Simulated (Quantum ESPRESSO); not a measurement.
# Energy-loss spectra of GaN at finite momentum, part 2 of 2

What would EELS show for GaN at finite q?

Quantum ESPRESSO 7.5; DFT, PBE, plane waves with norm-conserving potentials (PseudoDojo), scalar-relativistic, Liouville-Lanczos linear response at finite momentum transfer.

So far. Step 2 (Ground state): There is a gap, 1.76 eV on this mesh (points off the mesh can give less).

### Step 4. Loss function, TDDFT (continued)

|q| = 0.30 Å⁻¹. The momentum lies along (1.00, 0.00, 0.00); sum at mesh points, not converged in k. Loss function −Im 1/ε(q,E), q = 0.30 Å⁻¹ against energy loss; read off at these points:

```
energy loss (eV)  loss function −Im 1/ε(q,E), q = 0.30 Å⁻¹
             0.0                                         0
             1.0                                   0.00128
             2.0                                   0.00265
             3.0                                   0.00426
             4.0                                   0.00640
             5.0                                   0.00991
             6.0                                    0.0209
             7.0                                    0.0739
             8.0                                     0.104
             9.0                                     0.126
            10.0                                     0.148
            11.0                                     0.177
            12.0                                     0.217
            13.0                                     0.276
            14.0                                     0.366
            15.0                                     0.510
            16.0                                     0.740
            17.0                                      1.09
            18.0                                      1.53
            19.0                                      1.79
            19.2                                      1.80
            20.0                                      1.67
            21.0                                      1.38
            22.0                                      1.12
            23.0                                     0.948
            24.0                                     0.854
            25.0                                     0.812
            26.0                                     0.799
            27.0                                     0.789
            28.0                                     0.759
            29.0                                     0.698
            30.0                                     0.617
            31.0                                     0.536
            32.0                                     0.469
            33.0                                     0.420
            34.0                                     0.390
            35.0                                     0.374
            36.0                                     0.372
            37.0                                     0.379
            38.0                                     0.391
            39.0                                     0.402
            40.0                                     0.404
```

The loss function −Im 1/ε(q,E), q = 0.30 Å⁻¹ has its highest peak at 19.2 eV.

### Step 5. Loss function, RPA

At finite momentum transfer the loss function −Im 1/ε shows plasmons and single-particle transitions.

The input, eels.in:

```
&lr_input
  prefix = 'x'
  outdir = './tmp'
  restart = .false.
/
&lr_control
  calculator = 'lanczos'
  itermax = 300
  q1 = 0.15216
  q2 = 0.0
  q3 = 0.0
  approximation = 'RPA_with_CLFE'
  pseudo_hermitian = .true.
/
```

The input, spectrum.in:

```
&lr_input
  prefix = 'x'
  outdir = './tmp'
  eels = .true.
  itermax0 = 300
  itermax = 20000
  extrapolation = 'osc'
  epsil = 0.02205
  units = 1
  start = 0.0
  end = 40
  increment = 0.08
/
```

Started as:

```sh
$ mpirun -n 4 turbo_eels.x -nk 4 -in eels.in
$ turbo_spectrum.x -in spectrum.in
```

Log:

```text
[banner, memory and clock lines left out]

     IMPORTANT: XC functional enforced from input :
     Exchange-correlation= PBE
                           (   1   4   3   4   0   0   0)
     Any further DFT definition will be discarded

     G-vector sticks info

     I. Timrov, N. Vast, R. Gebauer, and S. Baroni,
     Electron energy loss and inelastic x-ray scattering cross sections
     from time-dependent density-functional perturbation theory
     Phys. Rev. B 88, 064301 (2013); ibid. 91, 139901 (2015).

     I. Timrov, N. Vast, R. Gebauer, and S. Baroni,
[...]
Lanczos iteration:    299
     alpha(00000299)=  0.000000
     beta (00000299)= 45.001910
     gamma(00000299)= 45.001910
     z1=       1  0.000000000000000E+00  0.000000000000000E+00

     Lanczos iteration:    300
     alpha(00000300)=  0.000000
     beta (00000300)= 45.094517
     gamma(00000300)= 45.094517
     z1=       1 -0.351954540606671E-02 -0.190620631258798E-13
     End of Lanczos iterations

     Finished linear response calculation...

                                        0.00s GPU  (     150 calls)
                                        0.00s GPU  (    8550 calls)

     US routines

     EELS routines
                                        0.00s GPU  (     150 calls)
```

Elapsed: 4.5 min, on 4 MPI ranks of Arm Neoverse V2, shared host; peak memory 0.24 GiB; 18 min of CPU time.

This step gave:

| Item | Value |
| --- | --- |
| f-sum rule violated by | 70.74 % |
| centre of weight of the strongest loss peak in the window | 19.56 eV |

|q| = 0.30 Å⁻¹. The momentum lies along (1.00, 0.00, 0.00); sum at mesh points, not converged in k. Loss function −Im 1/ε(q,E), q = 0.30 Å⁻¹ against energy loss; read off at these points:

```
energy loss (eV)  loss function −Im 1/ε(q,E), q = 0.30 Å⁻¹
             0.0                                         0
             1.0                                   0.00126
             2.0                                   0.00261
             3.0                                   0.00420
             4.0                                   0.00630
             5.0                                   0.00980
             6.0                                    0.0211
             7.0                                    0.0729
             8.0                                     0.103
             9.0                                     0.124
            10.0                                     0.146
            11.0                                     0.175
            12.0                                     0.214
            13.0                                     0.272
            14.0                                     0.360
            15.0                                     0.498
            16.0                                     0.719
            17.0                                      1.06
            18.0                                      1.48
            19.0                                      1.75
            19.2                                      1.77
            20.0                                      1.67
            21.0                                      1.38
            22.0                                      1.12
            23.0                                     0.945
            24.0                                     0.845
            25.0                                     0.795
            26.0                                     0.773
            27.0                                     0.757
            28.0                                     0.726
            29.0                                     0.670
            30.0                                     0.597
            31.0                                     0.524
            32.0                                     0.462
            33.0                                     0.416
            34.0                                     0.387
            35.0                                     0.372
            36.0                                     0.369
            37.0                                     0.376
            38.0                                     0.387
            39.0                                     0.399
            40.0                                     0.401
```

The centre of weight of the strongest loss peak goes from 19.5 to 19.6 eV, at about the same cost.

### Step 6. What came out

| Property | Result |
| --- | --- |
| centre of weight of the strongest loss peak in the window (loss function, TDDFT, q = 0.30 per Å) | 19.5 eV |
| centre of weight of the strongest loss peak in the window (loss function, RPA, q = 0.30 per Å) | 19.6 eV |

In words: The centre of weight of the loss peak changes by under 1 % in “loss function, RPA”. At q = 0.30 Å⁻¹ the loss function has distinct maxima near 19.2 eV. Heights and fine structure depend on the k-mesh and the broadening typed, and on the length of the Lanczos chain. The window ends at 40 eV, and stronger loss can lie above it. Excitons are missing, and the PBE gap shifts the onset of loss.

[Machine, clock, banner and «Message from routine» lines are left out of the logs.]

[Logs are printed without paths, hosts, clocks, repeated set-up lines and the standing remarks that a program may print on its own settings, such as how far it seeks lower states.]

[Hosts, paths, dates, database ids (printed as entryN), source tags and the programs' standing remarks are cut or masked in the printed files.]
